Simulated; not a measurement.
## What TlS (Pm-3m) distorts into

Wanted: the energy along a soft mode of TlS (Pm-3m) and the structure at the end.

Main program and level: unnamed code; DFT LDA, scalar-relativistic, plane waves, norm-conserving pseudopotentials.

Report form: the programs' logs are mostly left out.

## (1) The starting structure

It takes space group Pm-3m (No. 221, cubic). Conventional cell: a = 3.475 Å, b = 3.475 Å, c = 3.475 Å, α = 90.00°, β = 90.00°, γ = 90.00°. Nearest to Tl lie 8 S at 3.01 Å. Nearest to S lie 8 Tl at 3.01 Å. Farther neighbours and most contacts between anions are not listed.

## (2) The dispersion

The cell comes from relaxations at this level that are not shown. Stability and thermal properties need the whole zone. Linear response on a 4×4×4 q mesh gives force constants as far as a supercell of that size would.

Input file input.yaml:

```yaml
crystal:
  lattice:
    - [3.4754270831, 0.0, 0.0]
    - [0.0, 3.4754270831, 0.0]
    - [0.0, 0.0, 3.4754270831]
  atoms:
    - { symbol: Tl, position: [0.5, 0.5, 0.5] }
    - { symbol: S, position: [0.0, 0.0, 0.0] }
kpoints:
  mp_grid: { grid: [12, 12, 12] }
hamiltonian:
  xc: lda
  pseudopotentials: { kind: nc }
scf:
  occupations: { method: methfessel_paxton, width: 0.15 }
output:
  eigenvalues: true
phonons:
  method: dfpt
  qmesh: [4, 4, 4]
  temperatures: { t_max: 1000, t_step: 50 }
  qpath:
    path:
      - [[0.0, 0.0, 0.0], [0.0, 0.5, 0.0], [0.5, 0.5, 0.0], [0.0, 0.0, 0.0], [0.5, 0.5, 0.5], [0.0, 0.5, 0.0]]
      - [[0.5, 0.5, 0.5], [0.5, 0.5, 0.0]]
    npoints: 10
```

Started as:

```
dft run input.yaml --threads 4 --pin off --max-ram 7168MiB --backend cpu --events-out ev --progress --plain --runs-dir out
```

The job ended after 5.9 min (4 threads of Arm Neoverse V2, shared host; peak memory 3.1 GiB; 23 min of CPU time).

This step gave:

```
volume per atom                                         : 20.99 Å³
gap on the k-mesh                                       : 0 eV
sum-rule residual before enforcement                    : 7.16e-5 eV/Å²
lowest frequency on the path                            : -129.8 cm⁻¹
point group                                             : m-3m
highest frequency on the path or at a solved wavevector : 195.8 cm⁻¹
highest optical mode at the zone centre (no LO-TO term) : 64.47 cm⁻¹
lowest optical zone-centre mode                         : 64.47 cm⁻¹
lowest mode on the q mesh (acoustic modes at Γ apart)   : -129.8 cm⁻¹
```

Frequencies (cm⁻¹) solved at each irreducible wavevector; negative means imaginary. Frequencies by wavevector, by row:

| q in reciprocal lattice units | star | mode 1 | mode 2 | mode 3 | mode 4 | mode 5 | mode 6 |
| --- | --- | --- | --- | --- | --- | --- | --- |
| 0 0 0 | 1 | 0 | 0 | 0 | 64.5 | 64.5 | 64.5 |
| 0 0 0.25 | 6 | -52.2 | -52.2 | 24.4 | 24.4 | 64.5 | 142 |
| 0 0 -0.5 | 3 | -50.2 | -50.2 | 25.6 | 25.6 | 89.5 | 147.3 |
| 0 0.25 0.25 | 12 | -104.8 | 20.3 | 48.5 | 67.6 | 118 | 156.6 |
| 0 0.25 -0.5 | 12 | -109 | 18 | 49.3 | 79.6 | 145.8 | 163.5 |
| 0 -0.5 -0.5 | 3 | -129.8 | -12.3 | 65.8 | 65.8 | 195.8 | 195.8 |
| 0.25 0.25 0.25 | 8 | 51.9 | 51.9 | 62.8 | 114.1 | 148.2 | 148.2 |
| 0.25 0.25 -0.5 | 12 | 46.1 | 55.8 | 75.1 | 131.1 | 133.1 | 167.4 |
| 0.25 -0.5 -0.5 | 6 | 52.4 | 69 | 69 | 134.1 | 183 | 183 |
| -0.5 -0.5 -0.5 | 1 | 72.4 | 72.4 | 72.4 | 183.8 | 183.8 | 183.8 |

Interpolated from a 4×4×4 q mesh. Phonon branches along the path, in cm⁻¹:

| point | branch 1 | branch 2 | branch 3 | branch 4 | branch 5 | branch 6 |
| --- | --- | --- | --- | --- | --- | --- |
| Γ | 0 | 0 | 0 | 64 | 64 | 64 |
| halfway | -52 | -52 | 24 | 24 | 64 | 142 |
| X | -50 | -50 | 26 | 26 | 89 | 147 |
| halfway | -109 | 18 | 49 | 80 | 146 | 164 |
| M | -130 | -12 | 66 | 66 | 196 | 196 |
| halfway | -105 | 20 | 48 | 68 | 118 | 157 |
| Γ | 0 | 0 | 0 | 64 | 64 | 64 |
| halfway | 52 | 52 | 63 | 114 | 148 | 148 |
| R | 72 | 72 | 72 | 184 | 184 | 184 |
| halfway | 46 | 56 | 75 | 131 | 133 | 167 |
| X | -50 | -50 | 26 | 26 | 89 | 147 |
| jump to R | 72 | 72 | 72 | 184 | 184 | 184 |
| halfway | 52 | 69 | 69 | 134 | 183 | 183 |
| M | -130 | -12 | 66 | 66 | 196 | 196 |

Symmetry leaves 10 wavevectors to solve. The lowest mode among them, the acoustic zeros apart, lies at q = (0, -0.5, -0.5) and is imaginary, 129.8i cm⁻¹, so the energy falls along it.

## (3) The mode frozen in, largest atomic shift 0 Å

The mode followed lies at q = (0, -0.5, -0.5) with frequency 129.8i cm⁻¹, the softest among the wavevectors solved. At small amplitude the distorted cell has space group no. 129 by a symmetry search on the positions. The undistorted cell that holds it gives the zero of energy on the same k mesh.

System of this step: TlS. The structure is cubic, space group Pm-3m (No. 221). The conventional cell has a = 3.475 Å, b = 3.475 Å, c = 3.475 Å, α = 90.00°, β = 90.00°, γ = 90.00°. Nearest to Tl lie 8 S at 3.01 Å. Nearest to S lie 8 Tl at 3.01 Å. Farther neighbours and most contacts between anions are not listed.

input.yaml, the sections that differ from step 2:

```yaml
crystal:
  lattice:
    - [-3.4754270831, 0.0, 0.0]
    - [0.0, -3.4754270831, -3.4754270831]
    - [0.0, -3.4754270831, 3.4754270831]
  atoms:
    - { symbol: Tl, position: [0.5, 0.0, 0.5] }
    - { symbol: Tl, position: [0.5, 0.5, 0.0] }
    - { symbol: S, position: [0.0, 0.5, 0.5] }
    - { symbol: S, position: [0.0, 1.0, 0.0] }
kpoints:
  mp_grid: { grid: [12, 8, 8] }
output:
  forces: true
  stress: true
  eigenvalues: true
# hamiltonian, scf: as in step 2
# phonons: removed
```

It took 4.5 s on 4 threads; peak memory 0.63 GiB.

This step gave:

* pressure: -0.01898 GPa
* energy from the undistorted cell: 0 meV/atom

The run ends at a pressure of -0.02 GPa.

## (4) The mode frozen in, largest atomic shift 0.45 Å

The atoms are moved along the unstable eigenvector, the largest shift by 0.45 Å, with the cell fixed.

input.yaml, the sections that differ from step 3:

```yaml
crystal:
  lattice:
    - [-3.4754270831, 0.0, 0.0]
    - [0.0, -3.4754270831, -3.4754270831]
    - [0.0, -3.4754270831, 3.4754270831]
  atoms:
    - { symbol: Tl, position: [0.5, 0.0, 0.5] }
    - { symbol: Tl, position: [0.5, 0.5, 0.0] }
    - { symbol: S, position: [0.1294804895, 0.5, 0.5] }
    - { symbol: S, position: [-0.1294804895, 1.0, 0.0] }
# kpoints, hamiltonian, scf, output: as in step 3
```

Elapsed: 5.2 s, on 4 threads; peak memory 0.63 GiB.

This step gave:

| Item | Value |
| --- | --- |
| pressure | 3.190 GPa |
| energy from the undistorted cell | -35.92 meV/atom |

The energy, extrapolated to zero smearing, is -35.92 meV/atom against the undistorted cell.

The run ends at a pressure of 3.19 GPa, with forces up to 0.059 eV/Å.

## (5) Energy along the mode, all amplitudes (two of the runs are shown above)

An imaginary frequency means negative curvature, so the energy should fall and then rise again as anharmonic terms take over.

This step gave:

```yaml
depth_at_the_lowest_point_sampled: 35.92 meV/atom
largest_atomic_shift_at_that_point: 0.45 Å
```

Table of energy from the parent by largest atomic shift:

| largest atomic shift (Å) | energy from the parent (meV/atom) |
| --- | --- |
| 0.000 | 0 |
| 0.040 | -0.975 |
| 0.080 | -3.84 |
| 0.140 | -11.1 |
| 0.220 | -22.9 |
| 0.320 | -34.0 |
| 0.450 | -35.9 |
| 0.600 | -23.5 |

Displacement at unit largest shift by atom:

| atom | x (Å) | y (Å) | z (Å) | size |
| --- | --- | --- | --- | --- |
| Tl1 | 0.00 | 0.00 | 0.00 | 0.00 |
| Tl2 | 0.00 | 0.00 | 0.00 | 0.00 |
| S3 | -1.00 | 0.00 | 0.00 | 1.00 |
| S4 | 1.00 | 0.00 | 0.00 | 1.00 |

The lowest of the steps tried is at 0.45 Å, 35.9 meV/atom below the parent; the bottom of the well need not coincide with a step.

## (6) Relaxing from the distorted cell

Starting from the lowest point found, all atoms and the cell are let go, so that strain and other modes of the same symmetry can join in.

Changes to input.yaml since step 4:

```diff
@@ -21 +21,6 @@
   eigenvalues: true
+relax:
+  adjacent_minimum: "off"
+  f_tol: 0.002
+  max_steps: 120
+  cell: { stress_tol: 0.03 }
```

It took 54 s on 4 threads; peak memory 0.72 GiB.

Step by step:

| step | energy less that of the first step (eV) | largest force component (eV/Å) | pressure (GPa) | volume (Å³) |
| --- | --- | --- | --- | --- |
| 1 | 0.0000 | 0.0593 | 3.19 | 83.96 |
| 2 | -0.0735 | 0.1250 | -0.66 | 89.79 |
| 3 | -0.0819 | 0.0979 | -0.13 | 89.52 |
| 4 | -0.0874 | 0.0525 | 0.12 | 90.04 |
| 5 | -0.0909 | 0.0083 | 0.05 | 91.08 |
| 6 | -0.0910 | 0.0007 | 0.02 | 91.41 |
| 7* | -0.0926 | 0.0007 | 0.05 | 91.41 |
| 8 | -0.0926 | 0.0003 | 0.00 | 91.55 |
| 9* | -0.0926 | 0.0003 | 0.00 | 91.55 |

Relaxation steps marked * repeat the geometry before them on a plane-wave basis chosen anew for their cell, so energy and pressure can jump there.

Forces are held to the 16 operations that the run works with; a distortion that breaks them can't arise in this run.

| cell as run | before | after | change |
| --- | --- | --- | --- |
| a (Å) | 3.475 | 3.734 | +7.4 % |
| b (Å) | 4.915 | 4.952 | +0.8 % |
| c (Å) | 4.915 | 4.952 | +0.8 % |
| volume (Å³/atom) | 20.99 | 22.89 | +9.0 % |

The atoms that moved most (Å, as changes of fractional coordinates times the final cell):

| atom | dx | dy | dz | length |
| --- | --- | --- | --- | --- |
| S3 | -0.142 | 0.000 | 0.000 | 0.142 |
| S4 | 0.142 | 0.000 | 0.000 | 0.142 |

This step gave:

| Property | Result |
| --- | --- |
| pressure | 0.002201 GPa |
| volume per atom | 22.89 Å³ |

The distorted start has space group P4/nmm; the relaxation ends in P4/nmm.

## (7) The new phase in its own primitive cell

The relaxed structure is symmetrised, reduced to its primitive cell and relaxed tightly, as its phonons need.

input.yaml, the sections that differ from step 6:

```yaml
crystal:
  lattice:
    - [4.951965819, 0.0, 0.0]
    - [0.0, 4.951965819, 0.0]
    - [0.0, 0.0, 3.7335109861]
  atoms:
    - { symbol: Tl, position: [0.0, 0.0, 0.5] }
    - { symbol: Tl, position: [0.5, 0.5, 0.5] }
    - { symbol: S, position: [0.5, 0.0, 0.1676037268] }
    - { symbol: S, position: [0.0, 0.5, 0.8323962732] }
kpoints:
  mp_grid: { grid: [8, 8, 10] }
relax:
  adjacent_minimum: "off"
  f_tol: 0.001
  max_steps: 60
  cell: { stress_tol: 0.01 }
# hamiltonian, scf, output: as in step 6
```

Run time: 34 s. Hardware: 4 threads; peak memory 0.68 GiB; 2.2 min of CPU time.

Relaxation path:

| step | energy less that of the first step (eV) | largest force component (eV/Å) | pressure (GPa) | volume (Å³) |
| --- | --- | --- | --- | --- |
| 1 | 0.0000 | 0.0005 | 0.01 | 91.55 |
| 2 | 0.0000 | 0.0004 | -0.01 | 91.53 |
| 3 | 0.0000 | 0.0011 | 0.01 | 91.49 |
| 4 | 0.0000 | 0.0009 | -0.01 | 91.50 |
| 5 | 0.0000 | 0.0000 | 0.00 | 91.48 |
| 6* | 0.0000 | 0.0000 | 0.00 | 91.48 |

Relaxation steps marked * repeat the geometry before them on a plane-wave basis chosen anew for their cell, so energy and pressure can jump there.

Forces are held to the 16 operations that the run works with; a distortion that breaks them can't arise in this run.

| conventional cell, symmetrised | before | after | change |
| --- | --- | --- | --- |
| a (Å) | 4.952 | 4.954 | +0.0 % |
| b (Å) | 4.952 | 4.954 | +0.0 % |
| c (Å) | 3.734 | 3.728 | -0.2 % |
| volume (Å³/atom) | 22.89 | 22.87 | -0.1 % |

Numbers from this step:

* pressure: -4.79e-4 GPa
* volume per atom: 22.87 Å³

The largest force component left is 0.0019 meV/Å and the pressure is 0.000 GPa, within the tolerances set. The cell now holds 22.87 Å³/atom.

## (8) Modes of the new phase, k-mesh 8×8×10

A relaxed structure may still be a saddle point, so its zone-centre modes are computed. No field response is asked, since the mesh shows no gap.

input.yaml, the sections that differ from step 7:

```yaml
crystal:
  lattice:
    - [4.9538699187, 0.0, 0.0]
    - [0.0, 4.9538699187, 0.0]
    - [0.0, 0.0, 3.7278050459]
  atoms:
    - { symbol: Tl, position: [0.0, 0.0, 0.5] }
    - { symbol: Tl, position: [0.5, 0.5, 0.5] }
    - { symbol: S, position: [0.5, 0.0, 0.1671488257] }
    - { symbol: S, position: [0.0, 0.5, 0.8328511743] }
output:
  eigenvalues: true
phonons:
  method: dfpt
# kpoints, hamiltonian, scf: as in step 7
# relax: removed
```

Elapsed: 74 s, on 4 threads; peak memory 2.5 GiB; 4.8 min of CPU time.

Numbers from this step:

```
sum-rule residual before enforcement                    : 4.32e-5 eV/Å²
point group                                             : 4/mmm
highest optical mode at the zone centre (no LO-TO term) : 187.6 cm⁻¹
lowest optical zone-centre mode                         : 21.11 cm⁻¹
```

Patterns of degenerate modes are one choice out of their space. The modes at Γ (shares of kinetic energy by element, %):

| mode | frequency (cm⁻¹) | symmetry | Tl % | S % |
| --- | --- | --- | --- | --- |
| 1 | 0.0 | acoustic | 86 | 14 |
| 2 | 0.0 | acoustic | 86 | 14 |
| 3 | 0.0 | acoustic | 86 | 14 |
| 4 | 21.1 | B1g | 100 | 0 |
| 5 | 66.1 | Eg | 90 | 10 |
| 6 | 66.1 | Eg | 90 | 10 |
| 7 | 110.8 | A2u | 14 | 86 |
| 8 | 111.4 | A1g | 0 | 100 |
| 9 | 149.9 | Eu | 14 | 86 |
| 10 | 149.9 | Eu | 14 | 86 |
| 11 | 187.6 | Eg | 10 | 90 |
| 12 | 187.6 | Eg | 10 | 90 |

Displacements in mode 4 (21.1 cm⁻¹), the largest set to 1:
```
Tl1  0.00  0.00  1.00
Tl2  0.00  0.00 -1.00
S3   0.00  0.00  0.00
S4   0.00  0.00  0.00
```

Displacements in mode 6 (66.1 cm⁻¹), the largest set to 1:
```
Tl1  0.00  1.00  0.00
Tl2  0.00 -1.00  0.00
S3   0.00 -0.84  0.00
S4   0.00  0.84  0.00
```

Before it was imposed, the acoustic sum rule was missed by 4.3e-5 eV/Å². Small misses are needed for a sound result but don't prove that mesh and cutoff are converged. The lowest optical mode is real, 21.1 cm⁻¹.

## (9) Results

- unstable mode of the parent: q = (0, -0.5, -0.5), 130i cm⁻¹
- depth at the lowest point sampled: 35.9 meV/atom
- largest atomic shift at that point: 0.45 Å
- space group reached (within 0.01 Å): P4/nmm
- energy gained over the parent (first relaxation, on the mesh of the frozen mode): 59.0 meV/atom
- volume per atom, phase reached: 22.9 Å³
- lowest optical zone-centre mode, phase reached: 21.1 cm⁻¹
- highest optical mode at the zone centre (no LO-TO term), phase reached: 188 cm⁻¹

Along this mode the structure falls into P4/nmm, 59.0 meV/atom below the parent. At the parent's cell the well is 35.92 meV/atom deep on the steps tried, with its lowest point at a shift of 0.45 Å. Relaxing atoms and cell changes the gain by +23.12 meV/atom against the lowest step (energies at zero smearing). The new phase has no imaginary mode at the zone centre of its cell; other wavevectors were not checked. Of the 2 patterns followed to their end from this parent, this one reaches the lowest energy. Each path keeps the symmetry of its pattern, so a lower phase may lie along a pattern not tried. With no gap, or one that is small against the smearing, the frequencies hang on the k mesh and the smearing, most of all near Kohn anomalies. The phonon runs are without spin polarisation, although the cell has an odd electron count. Spin-orbit coupling is left out, which can matter for the heavy elements here. A phonon run warned that its eigensolver left some bands unconverged in a pass.

[Logs are printed without paths, hosts, clocks, repeated set-up lines and the standing remarks that a program may print on its own settings, such as how far it seeks lower states.]

[Hosts, paths, dates, database ids (printed as entryN), source tags and the programs' standing remarks are cut or masked in the printed files.]
